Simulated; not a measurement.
Entries from a set of simulations; values are calculated unless marked as measured.

**AlNi3: parallel and opposed starts**

It takes space group P6_3/mmc (No. 194, hexagonal). Conventional cell: a = 5.009 Å, b = 5.009 Å, c = 4.040 Å, α = 90.00°, β = 90.00°, γ = 120.00°. Nearest to Al lie 12 Ni at 2.50 Å. Ni has 8 Ni at 2.47 to 2.54 Å and 4 Al at 2.50 Å nearest. Farther neighbours are not listed.

```xyz
8
Lattice="5.0091 0.0000 0.0000 -2.5046 4.3380 0.0000 0.0000 0.0000 4.0403" Properties=species:S:1:pos:R:3 pbc="T T T"
Al    2.5046    1.4460    1.0101
Al    0.0000    2.8920    3.0302
Ni    1.2342    0.7126    3.0302
Ni    3.7749    0.7126    3.0302
Ni    2.5046    2.9129    3.0302
Ni    1.2704    3.6255    1.0101
Ni   -1.2704    3.6255    1.0101
Ni    0.0000    1.4251    1.0101
```

* method: LDA; plane-wave spin-polarised DFT, collinear, default PAW files, self-consistent single point (and 1 further level or step)
* program: unnamed code
* settings of one run: cutoff 420 eV, 8×8×8 k-mesh, Fermi-Dirac occupations, smearing width 0.1 eV, start orbitals atoms, PAW set soft 2
* cost: 2 runs, 4.9 min in all on 4 threads of Arm Neoverse V2, shared host (the runs of this entry)
* notes: The program’s warnings: seeded moment not kept. Functional: LDA. The cell is a computed entry of a database, at its computed volume; whether it is the phase that this substance takes at low temperature was not checked, so the results belong to this structure alone.
* lowest state found: non-magnetic
* starts that kept a moment: 0 of 2

None of the 2 starts keeps a moment, so these runs find no magnetism at this level; orders in larger cells may still exist. The runs' energies spread over under 0.001 meV an atom.

[Logs and program files are shortened in this print: banners, set-up blocks, solver, clock and traceback lines can be left out without a mark of their own.]

[Logs are printed without paths, hosts, clocks, repeated set-up lines and the standing remarks that a program may print on its own settings, such as how far it seeks lower states.]

[Hosts, paths, dates, database ids (printed as entryN), source tags and the programs' standing remarks are cut or masked in the printed files.]

[Where a cell is said to come from a database of computed structures, the database is the Materials Project.]
